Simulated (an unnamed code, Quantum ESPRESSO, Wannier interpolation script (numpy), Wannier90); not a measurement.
## ZnAg: spin Hall conductivity from Wannier functions

Aim: the intrinsic spin Hall conductivity of ZnAg and its change with filling.

Main program and level: unnamed code; PBE, plane waves, spinors with spin–orbit coupling; Wannier interpolation.

### 1. Starting point

The structure is orthorhombic, space group Cmmm (No. 65). Conventional cell: a = 3.102 Å, b = 4.599 Å, c = 4.429 Å, α = 90.00°, β = 90.00°, γ = 90.00°. Nearest to Zn lie 4 Ag at 2.70 Å and 4 Zn at 2.77 Å. Nearest to Ag lie 4 Zn at 2.70 Å and 4 Ag at 2.77 Å. Farther neighbours are not listed.

Structure file:

```cif
data_structure
_symmetry_space_group_name_H-M 'P 1'
_symmetry_Int_Tables_number 1
_cell_length_a 2.7737
_cell_length_b 2.7737
_cell_length_c 4.4292
_cell_angle_alpha 90.000
_cell_angle_beta 90.000
_cell_angle_gamma 112.011
_cell_volume 31.59
loop_
_atom_site_label
_atom_site_type_symbol
_atom_site_fract_x
_atom_site_fract_y
_atom_site_fract_z
_atom_site_occupancy
Zn1 Zn 0.50000 0.50000 0.50000 1
Ag2 Ag 0.00000 0.00000 0.00000 1
```

The cell is taken from the Materials Project. The cell comes from a database of computed structures and need not be a phase that has been made.

### 2. The state with spin–orbit coupling

A spin Hall current needs spin–orbit coupling here, so the states are spinors from the start. The run fixes the density and the energy scale for the windows of the Wannier step. A path through the zone is solved too, as a test for the model.

input.yaml

```yaml
crystal:
  lattice:
    - [1.55083222, -2.29968166, 0.0]
    - [1.55083222, 2.29968166, 0.0]
    - [0.0, 0.0, 4.42916164]
  atoms:
    - { symbol: Zn, position: [0.5, 0.5, 0.5] }
    - { symbol: Ag, position: [0.0, 0.0, 0.0] }
kpoints:
  mp_grid: { grid: [8, 8, 5] }
  band_path:
    path:
      - [0.0, 0.0, 0.0]
      - [-0.5, 0.5, 0.0]
      - [-0.3636931229, 0.6363068771, 0.0]
      - [0.3636931229, 0.3636931229, 0.0]
      - [0.0, 0.0, 0.0]
      - [0.0, 0.0, 0.5]
    npoints: 15
scf:
  occupations: { method: fermi_dirac, width: 0.05 }
  n_extra_bands: 15
  max_iter: 120
  lower_state_search: "off"
hamiltonian:
  xc: pbe
  pseudopotentials: { kind: paw_fr, paw: { folder: soft_1 } }
magnetization:
  noncollinear: true
  spin_orbit: true
output:
  write_bands: true
  eigenvalues: true
checkpoint:
  write: ck
```

Started as:

```bash
dft run input.yaml --threads 4 --pin off --max-ram 9216MiB --backend cpu --events-out ev --progress --plain --runs-dir out
```

Numbers of over 12 decimals in the logs are rounded to 6 here.

What it wrote:

```text
scf.n_extra_bands = 15 over 31 filled bands (N_el = 31.0): the run solves 46 bands
Engine: dft, x86_64-unknown-linux-gnu
Pseudopotentials: kind: paw_fr
Pseudopotential: Zn, paw, valence charge 12, recommended cutoff 420 eV (normal), soft_1/Zn.paw
Pseudopotential: Ag, paw, valence charge 19, recommended cutoff 420 eV (normal), soft_1/Ag.paw
Functional definition: PBE
  parameter kappa = 0.804
  parameter beta = 0.066725
  exchange = pbe_x(kappa = kappa, mu = beta*pi^2/3)
  correlation = pbe_c(beta = beta)
non-collinear run that drives no moment, with spin-orbit: no starting moment large enough to seed its density (crystal.atoms[].spin), no starting occupations that ask for one, no magnetisation constraint and no magnetic field, so the semilocal B_xc is pinned to zero
Crystal: 2 atoms, lattice volume = 31.593 Å³
Basis set: ecut = 420 eV, 617 PW (Γ)
Bands: 46, of which v1, the nominal top of the filled ones, is band 31 counted from 1 (30 counted from 0)
Symmetry: 8 space group operations + 8 with time reversal
Magnetic group: BNS 65.482 (UNI 580), of the structure as read, at distance tolerance 3.2e-5 Å
k-points: 63 of 320
Projection manifold: j_resolved (fully-relativistic pseudo-atomic orbitals)
Non-local potential: Zn, projectors of the file, resolved by j, l = 0: 2, l = 1: 4, l = 2: 6, l = 3: 2
Non-local potential: Ag, projectors of the file, resolved by j, l = 0: 3, l = 1: 4, l = 2: 4, l = 3: 2
PAW form: soft (Blöchl's): semilocal exchange-correlation on the pseudo side does not see the compensation charge
PAW one-centre angular grid: Zn, 590 points (default); XC on 64 Gauss nodes
PAW one-centre angular grid: Ag, 590 points (default); XC on 96 Gauss nodes
Initial density: superposition of atomic densities (chi_scale 0.1, normalization cell, long waves kept (reshape's long-wave potential 0.00 eV rms))
Initial wavefunctions: pseudopotential atomic-orbital guess
Functional: x = pbe(κ = 0.804, μ = 0.219515), c = pbe(β = 0.066725)
SCF iter   1: F=—  HF=-10912.863196 eV  |F-HF|=—  |Δ(HF+E_count)|=         —  Δρ=9.36e-2  dr2=3.48e0  dr2_m=0.00e0 (ungated)  ethr=3.10e-3  |M|=0.00e0 ∫|m|=0.00e0 μB  |m|>n=0.0e0 m-floor=0.0e0 τ_xc=0.0e0  β_m=0.30  ⟨swp⟩=7.4  Hψ=7473  notcnv=0  defer=132
preconditioner: auto → none  [metal: Δε(μ)=0.107 eV  Ē_g=15.518 eV  σ=0.050 eV  W_gap=0.43  n_scr=6 (ndim 8)  ℏωp=31.7 eV  f_vac=0.000  D(μ)=0.59/eV (n_scr^D=2)  sad-step TF]
SCF iter   2: F=—  HF=-10912.318831 eV  |F-HF|=—  |Δ(HF+E_count)|=   5.44e-1  Δρ=4.72e-2  dr2=1.01e0  dr2_m=0.00e0 (ungated)  ethr=3.10e-3  |M|=0.00e0 ∫|m|=0.00e0 μB  |m|>n=0.0e0 m-floor=0.0e0 τ_xc=0.0e0  β_m=0.45  ⟨swp⟩=2.3  Hψ=2357  notcnv=0  defer=506
SCF iter   3: F=—  HF=-10912.084371 eV  |F-HF|=—  |Δ(HF+E_count)|=   2.34e-1  Δρ=1.27e-2  dr2=2.37e-2  dr2_m=0.00e0 (ungated)  ethr=3.10e-3  |M|=0.00e0 ∫|m|=0.00e0 μB  |m|>n=0.0e0 m-floor=0.0e0 τ_xc=0.0e0  β_m=0.57  ⟨swp⟩=2.1  Hψ=1865  notcnv=0  defer=506
SCF iter   4: F=—  HF=-10912.089191 eV  |F-HF|=—  |Δ(HF+E_count)|=   4.82e-3  Δρ=7.46e-3  dr2=1.17e-2  dr2_m=0.00e0 (ungated)  ethr=7.64e-5  |M|=0.00e0 ∫|m|=0.00e0 μB  |m|>n=0.0e0 m-floor=0.0e0 τ_xc=0.0e0  β_m=0.50  ⟨swp⟩=2.0  Hψ=2808  notcnv=0  defer=522
SCF iter   5: F=—  HF=-10912.086067 eV  |F-HF|=—  |Δ(HF+E_count)|=   3.12e-3  Δρ=1.64e-3  dr2=3.04e-4  dr2_m=0.00e0 (ungated)  ethr=3.78e-5  |M|=0.00e0 ∫|m|=0.00e0 μB  |m|>n=0.0e0 m-floor=0.0e0 τ_xc=0.0e0  β_m=0.50  ⟨swp⟩=2.0  Hψ=2129  notcnv=0  defer=522
SCF iter   6: F=—  HF=-10912.086276 eV  |F-HF|=—  |Δ(HF+E_count)|=   2.08e-4  Δρ=4.49e-4  dr2=4.12e-5  dr2_m=0.00e0 (ungated)  ethr=9.81e-7  |M|=0.00e0 ∫|m|=0.00e0 μB  |m|>n=0.0e0 m-floor=0.0e0 τ_xc=0.0e0  β_m=0.66  ⟨swp⟩=2.1  Hψ=2127  notcnv=0  defer=522
SCF iter   7: F=—  HF=-10912.086305 eV  |F-HF|=—  |Δ(HF+E_count)|=   2.92e-5  Δρ=6.01e-5  dr2=1.14e-6  dr2_m=0.00e0 (ungated)  ethr=1.33e-7  |M|=0.00e0 ∫|m|=0.00e0 μB  |m|>n=0.0e0 m-floor=0.0e0 τ_xc=0.0e0  β_m=0.78  ⟨swp⟩=2.4  Hψ=2151  notcnv=0  defer=522
SCF iter   8: F=—  HF=-10912.086305 eV  |F-HF|=—  |Δ(HF+E_count)|=   1.90e-7  Δρ=1.80e-5  dr2=1.13e-7  dr2_m=0.00e0 (ungated)  ethr=3.23e-10  |M|=0.00e0 ∫|m|=0.00e0 μB  |m|>n=0.0e0 m-floor=0.0e0 τ_xc=0.0e0  β_m=0.79  ⟨swp⟩=9.6  Hψ=6355  notcnv=0
SCF iter   9: F=-10912.086305 eV  HF=-10912.086305 eV  |F-HF|=5.71e-9  |Δ(HF+E_count)|=   1.85e-8  Δρ=4.11e-6  dr2=6.45e-9  dr2_m=0.00e0 (ungated)  ethr=3.23e-10  |M|=0.00e0 ∫|m|=0.00e0 μB  |m|>n=0.0e0 m-floor=0.0e0 τ_xc=0.0e0  ⟨swp⟩=2.0  Hψ=2674  notcnv=0
SCF 1 converged in 9 iterations: F = -10912.086305 eV  dr2 = 6.45e-9
  greatest PAW one-centre occupation: 1.001 electrons in one spin orbital (limit 2), on the Ag atom at site 1 (counted from 0), in its partial waves of l = 0
NSCF: frozen V_eff on 76 k-points
SCF converged after 9 iterations
Magnetization: |M| = 0.0000 μB,  M = (+0.0000, +0.0000, +0.0000) μB
Absolute magnetization: 0.0000 μB (∫|m|)
  site 0: m = (+0.0000, +0.0000, +0.0000) μB, |m| = 0.0000 μB  (R = 1.12 Å)
  site 1: m = (+0.0000, +0.0000, +0.0000) μB, |m| = 0.0000 μB  (R = 1.12 Å)
Free energy (F): -10912.086305 eV
Harris-Foulkes:  -10912.086305 eV  (|F-HF|=5.71e-9)
Internal energy: -10912.083726 eV  (E = F + TS)
E sigma→0 (E₀):  -10912.085015 eV
Entropy (-TS):   -0.002579 eV (-1.289 meV/atom)
Fermi energy:    15.048349 eV
--- Per-component energies (eV) ---
  E_band       = -197.205323
  E_kinetic    = 612.857187
  E_local      = -3944.149479  (includes V_loc(G=0)·N_el)
  E_nonlocal   = 850.129186
  E_hartree    = 1726.274309
  E_xc         = -237.484541
  E_vxc        = -252.428145  (∫ρ·V_xc dr)
  E_paw        = -5852.949440  (= ΣΔE_a)
  E_vpaw       = -916.165649  (= ΣTr[D̂ρ^β])
  E_aug_tail   = 0.000106  (compensation charges beyond the density's cutoff)
  E_ewald      = -4066.761055
  E_smearing   = -0.002579  (= −TS)
  E_closure    = 0.000000  (closes the sum)
  Σ components = -10912.086305   (vs F -10912.086305, Δ=0.00e0)
--- Band table (eV; the first three rows and the last of 63) ---
  k-point 0: bands = [... 27 lower, 10.7098, 10.9887, 10.9887, 13.3856, 13.3856, 16.8546, 16.8546, 27.2929, ... 11 higher]
  k-point 1: bands = [... 27 lower, 10.6277, 10.9575, 10.9575, 11.6740, 11.6740, 19.1944, 19.1944, 27.8067, ... 11 higher]
  k-point 2: bands = [... 27 lower, 10.3567, 10.5819, 10.5819, 10.9273, 10.9273, 23.0633, 23.0633, 27.6159, ... 11 higher]
  k-point 62: bands = [... 27 lower, 11.7394, 15.1422, 15.1422, 15.1957, 15.1957, 17.2496, 17.2496, 18.5700, ... 11 higher]
```

Run time: 18 s. Hardware: 4 threads of Intel Xeon Platinum 8488C (Sapphire Rapids), shared host; peak memory 0.65 GiB; 43 s of CPU time.

In the SCF lines HF is the Harris–Foulkes energy and dr2 the Hartree energy of the density residual, in eV; the loop may stop once dr2 is under the threshold and the program's other checks hold. Hψ counts applications of the Hamiltonian.

Read from the output:

```yaml
fermi_energy: 15.05 eV
```

The run, held to time reversal, converged; its Fermi energy lies at 15.05 eV on this program's zero.

### 3. The Wannier set

Hall sums need up to millions of k-points, far too many to solve directly. Wannier functions carry the Hamiltonian from a coarse mesh to any point. States in the frozen window are kept exactly on the mesh, and the wide outer window gives the s and p orbitals states to project on.

Trial orbitals: Zn 4s, Zn 4p, Zn 3d, Ag 5s, Ag 5p and Ag 4d (36 spinor functions). The windows are counted from the Fermi energy of the run before: outer to 39.5 eV above it, frozen to 3.0 eV.

input.yaml, the sections that differ from step 2:

```yaml
kpoints:
  mp_grid: { grid: [8, 8, 5] }
checkpoint:
  read: ck
output:
  wannier:
    kmesh: [5, 5, 3]
    projections:
      - { species: Zn, l: s, shell: 4 }
      - { species: Zn, l: p, shell: 4 }
      - { species: Zn, l: d, shell: 3 }
      - { species: Ag, l: s, shell: 5 }
      - { species: Ag, l: p, shell: 5 }
      - { species: Ag, l: d, shell: 4 }
    seedname: w
    disentanglement:
      window: [5.24, 54.57]
      frozen_window: [5.24, 18.05]
      conv_tol: 1.0e-07
      mix: 1.0
    minimise: true
    stability_check: false
    conv_tol: 1.0e-05
    max_iter: 1500
    write_tb: true
# crystal, scf, hamiltonian, magnetization: as in step 2
```

What it wrote:

```text
Zn: the file doesn't list 4p, so it is added from the neutral free atom; the dataset's partial waves leave at most 2.3e-4 of an orbital's norm unspanned inside its sphere
Ag: the file doesn't list 5p, so it is added from the neutral free atom; the dataset's partial waves leave at most 1.5e-3 of an orbital's norm unspanned inside its sphere
[...]
Crystal: 2 atoms, lattice volume = 31.593 Å³
Basis set: ecut = 420 eV, 617 PW (Γ)
Bands: 46, of which v1, the nominal top of the filled ones, is band 31 counted from 1 (30 counted from 0)
Symmetry: 8 space group operations + 8 with time reversal
[...]
k-points: 63 of 320
Projection manifold: j_resolved (fully-relativistic pseudo-atomic orbitals)
[...]
Stability of the state it starts from, as read at its close in the noncollinear treatment: not read negative (Ritz values of 1 − χ₀K, real part plus size of imaginary part, from 0.94 to 1.1, by its mixing steps under the symmetry group of the SCF that read it)
[...]
iter 1 solved again at ethr=1.37e-6 eV; its pass at ethr=3.10e-3 eV (dr2=4.25e-4 eV) is discarded
SCF iter   1: F=—  HF=-10912.086308 eV  |F-HF|=—  |Δ(HF+E_count)|=         —  Δρ=5.53e-6  dr2=8.13e-9  dr2_m=0.00e0 (ungated)  ethr=1.37e-6  |M|=0.00e0 ∫|m|=0.00e0 μB  |m|>n=0.0e0 m-floor=0.0e0 τ_xc=0.0e0  β_m=0.30  ⟨swp⟩=3.1  Hψ=10784  notcnv=0
eigensolver tolerance schedule: the retry pair's looser diagonalisation over-reported the residual by 52217.41 of it (diagonalisation noise at an unbounded share of the residual, at the tolerance the schedule requests for it); recorded, not acted on — ethr = c·dr2/N_el stays at c = 1.0e-1
[...]
SCF iter   2: F=—  HF=-10912.086305 eV  |F-HF|=—  |Δ(HF+E_count)|=   2.77e-6  Δρ=2.39e-6  dr2=1.00e-9  dr2_m=0.00e0 (ungated)  ethr=2.62e-11  |M|=0.00e0 ∫|m|=0.00e0 μB  |m|>n=0.0e0 m-floor=0.0e0 τ_xc=0.0e0  β_m=0.27  ⟨swp⟩=6.6  Hψ=5502  notcnv=0
SCF iter   3: F=-10912.086305 eV  HF=-10912.086305 eV  |F-HF|=5.64e-11  |Δ(HF+E_count)|=  3.73e-10  Δρ=6.50e-7  dr2=9.53e-11  dr2_m=0.00e0 (ungated)  ethr=3.24e-12  |M|=0.00e0 ∫|m|=0.00e0 μB  |m|>n=0.0e0 m-floor=0.0e0 τ_xc=0.0e0  ⟨swp⟩=1.1  Hψ=3612  notcnv=0
SCF 1 converged in 3 iterations: F = -10912.086305 eV  dr2 = 9.53e-11
[...]
NSCF: frozen V_eff on 21 k-points
WARN: eigensolver did not converge (k=14): 4 band(s) unlocked after 20 sweeps at ethr=1.21e-12 eV (storage-precision floor; scheduled 1.00e-12 eV) (lowest unlocked band 42, counted from 0; max residual 3.35e-5 eV among the unlocked bands, 3.35e-5 eV over every band; other slots of this pass that fall short are told together in one closing line; warning suppressed until the next SCF loop or pass starts)
the Wannier pass solved 21 of the 75 points of its mesh, and has the states at the others by symmetry: states obtained by the crystal's operations at points that were solved too leave a residual of 4.63e-13 eV (read by the count's bands and the next), within 1.11e-5 eV
[...]
SCF converged after 3 iterations
Magnetization: |M| = 0.0000 μB,  M = (+0.0000, +0.0000, +0.0000) μB
Absolute magnetization: 0.0000 μB (∫|m|)
  site 0: m = (+0.0000, +0.0000, +0.0000) μB, |m| = 0.0000 μB  (R = 1.12 Å)
  site 1: m = (+0.0000, +0.0000, +0.0000) μB, |m| = 0.0000 μB  (R = 1.12 Å)
Free energy (F): -10912.086305 eV
[...]
Internal energy: -10912.083726 eV  (E = F + TS)
E sigma→0 (E₀):  -10912.085015 eV
Entropy (-TS):   -0.002579 eV (-1.289 meV/atom)
Fermi energy:    15.048345 eV
[...]
--- Band table (eV; the first three rows and the last of 63) ---
  k-point 0: bands = [... 27 lower, 10.7098, 10.9887, 10.9887, 13.3856, 13.3856, 16.8546, 16.8546, 27.2929, ... 11 higher]
  k-point 1: bands = [... 27 lower, 10.6276, 10.9575, 10.9575, 11.6740, 11.6740, 19.1944, 19.1944, 27.8067, ... 11 higher]
  k-point 2: bands = [... 27 lower, 10.3566, 10.5819, 10.5819, 10.9272, 10.9272, 23.0633, 23.0633, 27.6159, ... 11 higher]
  k-point 62: bands = [... 27 lower, 11.7393, 15.1422, 15.1422, 15.1957, 15.1957, 17.2496, 17.2496, 18.5700, ... 11 higher]
Wannier search: line search 1 of at most 1500: gauge-dependent spread (as the search counts it) 15.4283457 Å², largest recent change 4.6e0 Å² against conv_tol 1.0e-5 Å², 0 stops escaped
```

Wall time 23 s (4 threads); peak memory 0.8 GiB.

Numbers from this step:

- gauge-invariant spread: 21.35 Å²
- total spread: 34.97 Å²
- line searches of the spread: 39
- subspace iterations: 44

The run warns that some states missed the solver's threshold; the test on the path below shows whether that reached the model.

### 4. Sums over the zone

The spin Berry curvature peaks sharply where spin–orbit coupling splits states near the Fermi energy, so the sum is repeated on finer meshes, and a temperature smooths the occupation step.

A script picks the subspace from the projections, lowers the spread by a short descent, and takes spin and orbital operators from the orthonormalised projections. Pairs of states closer than 0.02 eV are damped in the spin and orbital sums (the key broadening serves the optics alone). Meshes are rounded to multiples of the Wannier mesh, and the results are averaged over the point group, which imposes its zeros and equalities. The tops of the windows are set anew from the energies on the Wannier mesh. The key l_leaves_out drops the listed p shells from the orbital operator. 

berry.in

```
seed = w
model = projections
fermi_energy = 15.04835
temperature = 100
threads = 4
electrons = 23
meshes = 20 20 12  45 45 27  70 70 42
reduce_mesh = true
outer_window = 5.24 52.91
frozen_window = 5.24 18.05
subspace_iterations = 15
spread_steps = 150
start = atomic
l_leaves_out = 2 5  # p shells of the metals
broadening = 0.1
bands_file = bands.tsv
path = 0 0 0  -0.5 0.5 0  -0.36369312 0.63630688 0  0.36369312 0.36369312 0  0 0 0  0 0 0.5
check_window = 1.5
```

Started as:

```bash
python berry.py berry.in
```

What it wrote:

```text
Wannier interpolation of Berry-phase quantities

 bands 82, functions 36, k-points 75 (5 5 3), neighbours 8
 states in the outer window: 64 to 72; frozen: 22 to 26
 subspace: Omega_I = 21.6877 A^2 after 15 iterations; least singular value of the projections 8.57e-02; spread descent 39 steps; share on the trial orbitals 0.9887
 total spread 35.4260 A^2
   n      centre (A)                     spread (A^2)
   1    1.5508    0.0000    2.2146     1.4818
   2    1.5508    0.0000    2.2146     1.4818
   3    1.5508    0.0000    2.2146     1.4747
   4    1.5508    0.0000    2.2146     1.4747
   5    1.5508    0.0000    2.2146     1.5342
   6    1.5508    0.0000    2.2146     1.5342
[...]
sums are averaged over 16 operations of the point group (8 with time reversal)
 Fermi level of the model for 23 electrons at 100 K: 14.7958 eV (-253 meV from the typed one)

 bands on the path within 1.5 eV of the Fermi level: miss against the run's own, r.m.s. 71.0 meV, largest 205 meV (272 levels)
 model ready after 18 s

 anomalous Hall conductivity at the Fermi level (S/cm)
   mesh            T = 0: yz          zx          xy    |  T: yz          zx          xy       seconds   points summed
   20   20   12          0.0         0.0         0.0  |         0.0         0.0         0.0       6.7      4800
   45   45   27          0.0         0.0         0.0  |         0.0         0.0         0.0      12.8      9375
   70   70   42          0.0         0.0         0.0  |         0.0         0.0         0.0      42.2     34200
 mesh 20 20 12: spin Hall z:xy x:yz y:zx      33.8      31.4      34.3; orbital     170.0      39.6     533.3; Nernst   0.000   0.000   0.000
 mesh 45 45 27: spin Hall z:xy x:yz y:zx      34.4      29.1      34.0; orbital     167.6      35.0     521.0; Nernst   0.000   0.000   0.000
 mesh 70 70 42: spin Hall z:xy x:yz y:zx      35.8      30.3      34.6; orbital     166.7      32.2     510.1; Nernst   0.000   0.000   0.000
 largest part removed by the averaging on the shifted mesh 20 20 12 (noise of model and mesh): ahc 0, shc 8, ohc 94

 at the Fermi level, T = 100 K: states below 23.001, density of states 0.500 /eV a cell
[...]
plasma energies xx yy zz (eV):    8.844    9.639    9.610
[...]
spin Hall conductivity ((hbar/e) S/cm); rows current, columns field
   x         0.0        0.0        0.0
             0.0        0.0       30.3
             0.0      -30.1        0.0
   y         0.0        0.0      -33.8
             0.0        0.0        0.0
            34.6        0.0        0.0
   z         0.0       35.8        0.0
           -34.9        0.0        0.0
             0.0        0.0        0.0
 orbital (atom-centred) Hall conductivity ((hbar/e) S/cm); rows current, columns field
   x         0.0        0.0        0.0
             0.0        0.0       32.2
             0.0     -434.0        0.0
   y         0.0        0.0      -82.1
             0.0        0.0        0.0
           510.1        0.0        0.0
   z         0.0      166.7        0.0
           -55.2        0.0        0.0
             0.0        0.0        0.0
[...]
done after 80 s
```

The job ended after 81 s (4 threads; peak memory 0.39 GiB; 4.4 min of CPU time).

The model misses the run's bands near the Fermi energy by more than 50 meV r.m.s. or 400 meV, so its sums are not taken as properties.

Numbers from this step:

```yaml
least_singular_value_of_the_projections: 0.08566
miss_along_the_path_near_the_fermi_energy_r_m_s: 0.07099 eV
miss_along_the_path_near_the_fermi_energy_largest: 0.2051 eV
```

(Continued in part 2 of 2.)

[Logs and program files are shortened in this print: banners, set-up blocks, solver, clock and traceback lines can be left out without a mark of their own.]

[Logs are printed without paths, hosts, clocks, repeated set-up lines and the standing remarks that a program may print on its own settings, such as how far it seeks lower states.]

[Hosts, paths, dates, database ids (printed as entryN), source tags and the programs' standing remarks are cut or masked in the printed files.]

[Where a cell is said to come from a database of computed structures, the database is the Materials Project.]

[Lattice constants of own cells that a recipe calls measured were typed without a cited source.]

[This study's Quantum ESPRESSO runs used version 7.5.]
